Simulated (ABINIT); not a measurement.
# GaP (F-43m): G0W0 with and without spin-orbit coupling, part 2 of 2

Is the spin-orbit change of the gap of GaP (F-43m) the same in DFT and in GW?

ABINIT 10.8.3; PBE and many-body steps on it, plane waves. Known limits of the many-body steps: not at the basis limit; screening head approximate; no spin-orbit coupling in some runs; coarse k mesh.

So far. Step 4 (Scalar-relativistic): The gap on the mesh goes from 1.65 eV to 2.19 eV, a correction of +0.53 eV. Step 5 (Empty states on the mesh, 4×4×4 mesh, 200 bands): On this mesh the gap is 1.624 eV.

## (7) With spin-orbit coupling

This step: G0W0 on PBE with spin-orbit coupling, plane waves, norm-conserving pseudopotentials.

The input, run.abi:

```
acell 3*1.0 Angstrom
rprim 
  0.000000000000 2.725250000000 2.725250000000
  2.725250000000 0.000000000000 2.725250000000
  2.725250000000 2.725250000000 0.000000000000
ntypat 2
znucl 31 15
natom 2
typat 1 2
xred 
  0.000000000000 0.000000000000 0.000000000000
  0.250000000000 0.250000000000 0.250000000000
pp_dirpath "pseudos"
pseudos "Ga.upf, P.upf"
ecut 45
nspinor 2
ngkpt 4 4 4
nshiftk 1
shiftk 0 0 0
kptopt 1
chksymbreak 0
istwfk *1
occopt 1
irdwfk 1
optdriver 4
nband 182
gwcalctyp 0
ecutsigx 45
symsigma 0
nkptgw 2
kptgw 
  0.0000000000 0.0000000000 0.0000000000
  0.5000000000 0.5000000000 0.0000000000
bdgw 
  23 30
  23 30
ecuteps 5.5
irdscr 1
ppmodel 1
indata_prefix "in"
outdata_prefix "out"
tmpdata_prefix "tmp"
```

On the command line:

```console
$ OMP_NUM_THREADS=1 mpirun -n 8 abinit run.abi > log
```

Numbers of over 12 decimals in the logs are rounded to 6 here.

Log:

```text
.Version 10.8.3 of ABINIT. v10.8.2 released Aug 2026.

 Symmetries : space group F-4 3 m (#216); Bravais cF (face-center cubic)
[... echo of the input left out ...]
== DATASET  1 ==================================================================
-   mpi_nproc: 8, omp_nthreads: 1 (-1 if OMP is not activated)

--- !DatasetInfo
iteration_state: {dtset: 1, }
dimensions: {natom: 2, nkpt: 8, mband: 182, nsppol: 1, nspinor: 2, nspden: 1, mpw: 3972, }
cutoff_energies: {ecut:  45.0, pawecutdg:  -1.0, }
electrons: {nelect:   2.60000000E+01, charge:   0.00000000E+00, occopt:   1.00000000E+00, tsmear:   1.00000000E-02, }

 SIGMA: Calculation of the GW corrections

 Based on a program developped by R.W. Godby, V. Olevano, G. Onida, and L. Reining.
 Incorporated in ABINIT by V. Olevano, G.-M. Rignanese, and M. Torrent.
.Using double precision arithmetic ; gwpc =  8

[... cell and pseudopotentials left out ...]
--------------------------------------------------------------------------------

 ==== K-mesh for the wavefunctions ====
 Number of points in the irreducible wedge :     8
[... list of points left out ...]
 Together with 24 symmetry operations and time-reversal symmetry
 yields    64 points in the full Brillouin Zone.

 ==== Q-mesh for screening function ====
 Number of points in the irreducible wedge :     8
[... list of points left out ...]
 Together with 24 symmetry operations and time-reversal symmetry
 yields    64 points in the full Brillouin Zone.

 vcoul_init : cutoff-mode = AUXILIARY_FUNCTION
 q-points for optical limit:   1
     1)      0.000010    0.000020    0.000030
 setmesh: FFT mesh size selected  =    45x   45x   45
          total number of points  =        91125

 Number of electrons calculated from density =   26.0000; Expected =   26.0000
[...]
number of omega for Sigma on real axis              0
 max omega for Sigma on real axis  [eV]           0.00
 zcut for avoiding poles [eV]                     0.10

 EPSILON^-1 parameters (SCR file):
 dimension of the eps^-1 matrix on file            169
 dimension of the eps^-1 matrix used               169
 number of plane-waves for wavefunctions          3839
 number of bands                                   182
 number of q-points in IBZ                           8
 number of frequencies                               2
 number of real frequencies                          1
 number of imag frequencies                          1

 matrix elements of self-energy operator (all in [eV])

 Perturbative Calculation

--- !SelfEnergy_ee
iteration_state: {dtset: 1, }
kpoint     : [   0.000,    0.000,    0.000, ]
spin       : 1
KS_gap     :    1.783
QP_gap     :    2.636
Delta_QP_KS:    0.852
data: !SigmaeeData |
     Band     E0 <VxcDFT>   SigX SigC(E0)      Z dSigC/dE  Sig(E)    E-E0       E
       23   5.257 -13.276 -15.245   1.254   0.788  -0.268 -13.840  -0.565   4.692
       24   5.257 -13.276 -15.246   1.254   0.788  -0.268 -13.840  -0.565   4.692
       25   5.257 -13.276 -15.245   1.254   0.788  -0.268 -13.840  -0.564   4.692
[...]
--- !SelfEnergy_ee
iteration_state: {dtset: 1, }
kpoint     : [   0.500,    0.500,    0.000, ]
spin       : 1
KS_gap     :    4.326
QP_gap     :    4.984
Delta_QP_KS:    0.658
data: !SigmaeeData |
     Band     E0 <VxcDFT>   SigX SigC(E0)      Z dSigC/dE  Sig(E)    E-E0       E
[...]
29   7.049 -10.956  -6.910  -3.901   0.807  -0.240 -10.839   0.118   7.167
       30   7.049 -10.956  -6.910  -3.901   0.807  -0.240 -10.839   0.118   7.167

== END DATASET(S) ==============================================================
================================================================================

 -outvars: echo values of variables after computation  --------
           etotal      0.0000000000E+00
            nband         182
             nkpt           8
          spgroup         216
 [... the other variables as echoed above ...]

 Calculation completed.
```

Wall time 82 s (8 MPI ranks of Arm Neoverse V2, shared host); peak memory 2.3 GiB.

This step gave:

```yaml
g0w0_gap_on_the_points_computed: 2.16 eV
starting_gap_on_the_mesh: 1.624 eV
k_of_the_valence_top: 0, 0, 0
k_of_the_conduction_bottom: 0.5, 0.5, 0
z_at_the_valence_top: 0.788
z_at_the_conduction_bottom: 0.813
least_direct_g0w0_gap_on_the_computed_points: 2.636 eV
```

Against G0W0 in ABINIT (4×4×4 mesh, 91 bands, screening to 149.7 eV, Godby-Needs plasmon pole), the gap moves by −0.026 eV.

## (8) The runs together

Times are wall times on 8 MPI ranks of Arm Neoverse V2, shared host, good to a factor of about two. A run's time includes the screening step that it read.

| run | mesh | bands | screening cutoff (eV) | DFT gap (eV) | gap on the mesh (eV) | direct (eV) | ε∞ used | time |
| --- | --- | --- | --- | --- | --- | --- | --- | --- |
| scalar-relativistic | 4×4×4 | 91 | 149.7 | 1.653 | 2.186 | 2.660 | 21.26 | 14 s |
| with spin-orbit coupling | 4×4×4 | 182 | 149.7 | 1.624 | 2.160 | 2.636 | 21.26 | 2.9 min |

## (9) Summary of results

| Property | Result |
| --- | --- |
| scalar-relativistic | 2.186 eV |
| with spin-orbit coupling | 2.160 eV |
| known limits | not at the basis limit; screening head approximate; no spin-orbit coupling in some runs; coarse k mesh |

What this shows: With spin-orbit coupling: −0.026 eV against scalar-relativistic, −0.029 eV of it in the start. Against experiment, by with spin-orbit coupling: the gap of 2.16 eV lies −0.09 eV from the measured 2.25 ± 0.04 eV (indirect, 300 K, on Si, 2020). These are gaps on the mesh, at modest bands and cutoff. The calculation has static nuclei and no excitons; a measured gap holds zero-point and thermal motion, which mostly lowers it. Bands and cutoff are finite, so the gap is not at the basis limit. The miss can reach some tenths of an eV and take either sign; the mesh is an error of its own. In the G0W0 runs levels were corrected at 2 k points alone, so a gap called «on the mesh» is the least over those, and an edge elsewhere would be missed. The 4×4×4 mesh is coarse for this cell, which bears on the long-range parts of exchange and screening. The long-wavelength limit of the screening leaves out the non-local commutator, which shifts ε∞.

[Paths, hosts, dates, memory and timing lines, banners, echoed tables and standing remarks are left out of the program output.]

[Logs are printed without paths, hosts, clocks, repeated set-up lines and the standing remarks that a program may print on its own settings, such as how far it seeks lower states.]

[Runs of the session that timed out or met a known fault of the program may be left out.]

[Hosts, paths, dates, database ids (printed as entryN), source tags and the programs' standing remarks are cut or masked in the printed files.]

[G0W0 gaps are taken among the corrected bands and points alone; a level outside them can change the order at an edge.]

[Where the unnamed code stands beside ABINIT at settings called matched, ABINIT's density can come from a denser mesh and the files from another edition; pairs whose starting gaps differed by over 0.03 eV were left out, so agreement reads better than it is.]
